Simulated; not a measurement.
# How many bands does the GW gap of CsPb2Cl5 (I4/mcm) need?, part 2 of 2

Wanted: a G0W0 gap for CsPb2Cl5 (I4/mcm) that is converged in bands and cutoff, or an estimate of the limit.

G0W0 on LDA, plane waves, PAW. Known limits of the many-body steps: not at the basis limit; no spin-orbit coupling.

So far. Step 2 (180 empty bands, screening to 30 eV): The gap on the mesh goes from 3.59 eV to 5.16 eV, a correction of +1.57 eV, though a band edge has moved to another state. Step 3 (509 empty bands, screening to 60 eV): Against the run with 4×4×4 mesh, 180 empty bands, screening to 30 eV, the gap moves by +0.03 eV.

### 4. 1096 empty bands, screening to 100 eV

The input, input.yaml:

```yaml
crystal:
  lattice:
    - [-4.0535, 4.0535, 7.349]
    - [4.0535, -4.0535, 7.349]
    - [4.0535, 4.0535, -7.349]
  atoms:
    - { symbol: Cs, position: [0.25, 0.25, 0.0] }
    - { symbol: Cs, position: [0.75, 0.75, 0.0] }
    - { symbol: Pb, position: [0.33162, 0.16838, 0.5] }
    - { symbol: Pb, position: [0.16838, 0.66838, 0.83676] }
    - { symbol: Pb, position: [0.66838, 0.83162, 0.5] }
    - { symbol: Pb, position: [0.83162, 0.33162, 0.16324] }
    - { symbol: Cl, position: [0.2805, 0.4707, 0.5] }
    - { symbol: Cl, position: [0.4707, 0.9707, 0.1902] }
    - { symbol: Cl, position: [0.9707, 0.7805, 0.5] }
    - { symbol: Cl, position: [0.7805, 0.2805, 0.8098] }
    - { symbol: Cl, position: [0.2195, 0.7195, 0.1902] }
    - { symbol: Cl, position: [0.0293, 0.2195, 0.5] }
    - { symbol: Cl, position: [0.5293, 0.0293, 0.8098] }
    - { symbol: Cl, position: [0.7195, 0.5293, 0.5] }
    - { symbol: Cl, position: [0.0, 0.0, 0.0] }
    - { symbol: Cl, position: [0.5, 0.5, 0.0] }
kpoints:
  mp_grid: { grid: [4, 4, 4] }
hamiltonian:
  xc: lda
scf:
  occupations: { method: fixed }
gw:
  n_empty_bands: 1096
  ecut_chi: 100.0
  qp_bands: [v4, c4]
  qp_kpoints: band_edges
  screening: { model: contour_deformation }
```

The run is started by

```bash
$ dft run input.yaml --threads 3 --pin off --max-ram 92160MiB --backend cuda --events-out ev --progress --plain --runs-dir out --devices 1 --max-vram 13GiB  # rebuilt from the run's record
```

Numbers of over 12 decimals in the logs are rounded to 6 here.

What it wrote:

```text
GPUs: using 1 of 1 available (devices: 1).
[...]
GPU FFT provider: cuFFT
GPU libraries: cuBLAS 13.8.2, cuFFT 12.4.0, cuSOLVER 12.3.4
Crystal: 16 atoms, lattice volume = 483.002 Å³
Basis set: ecut = 420 eV, 9485 PW (Γ)
Bands: 88, of which v1, the nominal top of the filled ones, is band 72 counted from 1 (71 counted from 0)
Symmetry: 16 space group operations
[...]
k-points: 13 of 64
[...]
0    76      7.4374    -9.4114    -3.4007   -13.7465  0.8042     8.3819     8.3718  root
[...]
12    73      6.7854    -7.9785    -3.5115   -12.4595  0.8138     7.7657     7.7549  root
    12    74      6.8629    -7.6008    -3.4331   -11.9068  0.8168     7.7443     7.7357  root
    12    75      7.0178    -9.1784    -3.4135   -13.5423  0.8072     7.9784     7.9681  root
    12    76      7.4014    -9.4347    -3.3433   -13.6924  0.8049     8.3253     8.3159  root
[key lines of the parts left out:]
SCF converged after 7 iterations
Free energy (F): -67881.723519 eV
Fermi energy:    3.198554 eV
```

The job ended after 5.7 min (1 × NVIDIA H100 80GB HBM3 (shared by 6 runs) with 3 threads of AMD EPYC 7R13 (Zen 3), shared host; peak memory 6.7 GiB).

Numbers from this step:

```yaml
bands_summed: 1168
rpa_eps_infinity_on_this_mesh_eigenvalues: 3.174, 4.217, 4.217
plane_waves_in_the_screening_matrix: 1079
g0w0_gap_on_the_mesh: 5.275 eV
k_of_the_valence_top: 0.25, -0.25, -0.5
k_of_the_conduction_bottom: -0.5, -0.5, -0.5
starting_gap_on_the_mesh: 3.587 eV
least_direct_g0w0_gap_on_the_computed_points: 5.447 eV
```

Against the run with 4×4×4 mesh, 509 empty bands, screening to 60 eV, the gap moves by +0.08 eV.

### 5. Changing the k mesh: 2×2×2 mesh, 509 empty bands, screening to 60 eV

A second mesh at equal bands and cutoff isolates the sampling error. Bands and cutoff differ from the step before, so it is read against an earlier run that matches them.

input.yaml: that of step 4 with these lines changed.

```diff
@@ -23,3 +23,3 @@
 kpoints:
-  mp_grid: { grid: [4, 4, 4] }
+  mp_grid: { grid: [2, 2, 2] }
 hamiltonian:
@@ -29,4 +29,4 @@
 gw:
-  n_empty_bands: 1096
-  ecut_chi: 100.0
+  n_empty_bands: 509
+  ecut_chi: 60
   qp_bands: [v4, c4]
```

What it wrote:

```text
GPUs: using 1 of 1 available (devices: 1).
[...]
concurrent solve slots: 2 of 3 are kept, ahead of what memory takes: no pass of the eigensolver takes more rounds on 2
[...]
GPU FFT provider: cuFFT
GPU libraries: cuBLAS 13.8.2, cuFFT 12.4.0, cuSOLVER 12.3.4
Crystal: 16 atoms, lattice volume = 483.002 Å³
Basis set: ecut = 420 eV, 9485 PW (Γ)
[...]
0    76      7.4373    -9.3697    -3.2281   -13.7465  0.8056     8.6024     8.5860  root
[...]
3    73      6.7852    -7.8992    -3.3630   -12.4591  0.8129     8.0000     7.9820  root
     3    74      6.8628    -7.5434    -3.3170   -11.9069  0.8167     7.9226     7.9093  root
     3    75      7.0177    -9.1231    -3.2461   -13.5421  0.8077     8.2075     8.1907  root
     3    76      7.4013    -9.3910    -3.1723   -13.6924  0.8063     8.5460     8.5304  root
[key lines of the parts left out:]
SCF converged after 7 iterations
Free energy (F): -67881.719079 eV
Fermi energy:    3.171077 eV
```

The job ended after 16 s (1 × NVIDIA H100 80GB HBM3 (shared by 6 runs) with 3 threads; peak memory 1.9 GiB).

Numbers from this step:

```yaml
bands_summed: 581
rpa_eps_infinity_on_this_mesh_eigenvalues: 3.181, 4.265, 4.265
plane_waves_in_the_screening_matrix: 509
g0w0_gap_on_the_mesh: 5.243 eV
k_of_the_valence_top: 0, -0.5, 0
k_of_the_conduction_bottom: -0.5, -0.5, -0.5
starting_gap_on_the_mesh: 3.614 eV
least_direct_g0w0_gap_on_the_computed_points: 5.449 eV
```

Against the run with 4×4×4 mesh, 509 empty bands, screening to 60 eV, the gap moves by +0.05 eV, while the start moved by +0.03 eV. A band edge is found at another k point on this mesh.

### 6. Side by side

Times are wall times on 1 × NVIDIA H100 80GB HBM3 (shared by 6 runs) with 3 threads of AMD EPYC 7R13 (Zen 3), shared host, good to a factor of about two.

```
 mesh        files            frequency  bands summed  cutoff (eV)  start (eV)  G0W0 (eV)     time  host memory (GiB)
4×4×4  default PAW  contour deformation           252           30       3.587      5.158     44 s                1.9
4×4×4  default PAW  contour deformation           581           60       3.587      5.191    2 min                3.2
4×4×4  default PAW  contour deformation          1168          100       3.587      5.275  5.7 min                6.7
2×2×2  default PAW  contour deformation           581           60       3.614      5.243     16 s                1.9
```

The parts of the quasiparticle energy at the two band edges (eV; QP = start + Σx + Σc − Vxc):

```
       run               edge  start      Σx     Σc     Vxc     Z    QP
 252 bands        valence top   3.20  -20.31   2.76  -17.39  0.78  3.04
 252 bands  conduction bottom   6.86   -7.60  -2.97  -11.91  0.82  8.20
 581 bands        valence top   3.20  -20.31   2.44  -17.39  0.77  2.72
 581 bands  conduction bottom   6.86   -7.60  -3.26  -11.91  0.82  7.91
1168 bands        valence top   3.20  -20.31   2.18  -17.39  0.76  2.46
1168 bands  conduction bottom   6.86   -7.60  -3.43  -11.91  0.82  7.74
```

 Where G0W0 reorders the edges (252 bands, 581 bands and 1168 bands), the two states listed lie further apart at the start than the starting gap.

### 7. Summary of results

* 252 bands, 30 eV: 5.158 eV
* 581 bands, 60 eV: 5.191 eV
* 1168 bands, 100 eV: 5.275 eV
* mesh and start: 4×4×4, LDA

In words: From 252 to 1168 bands the gap moves by +0.12 eV while the time grows 7.8-fold. Σc changes by −0.58 eV at the valence top and −0.46 eV at the conduction bottom, so the levels themselves move more than the gap between them. The states at the edges change along the series or lie close to crossing, so no limit is drawn from it. On the 2×2×2 mesh in place of 4×4×4 the gap differs by +0.05 eV, of which +0.03 eV is already in the start. Where an edge is built on 6p states of lead, bismuth or thallium, scalar-relativistic gaps usually stand too wide, by a few tenths to over one eV. The many-body steps are scalar-relativistic: spin-orbit coupling is not in them.

[Paths, hosts, dates, memory and timing lines, banners, echoed tables and standing remarks are left out of the program output.]

[Logs are printed without paths, hosts, clocks, repeated set-up lines and the standing remarks that a program may print on its own settings, such as how far it seeks lower states.]

[Runs of the session that timed out or met a known fault of the program may be left out.]

[Cells called generated may have been cut or substituted from an entry of the Crystallography Open Database or the Materials Project.]

[Hosts, paths, dates, database ids (printed as entryN), source tags and the programs' standing remarks are cut or masked in the printed files.]
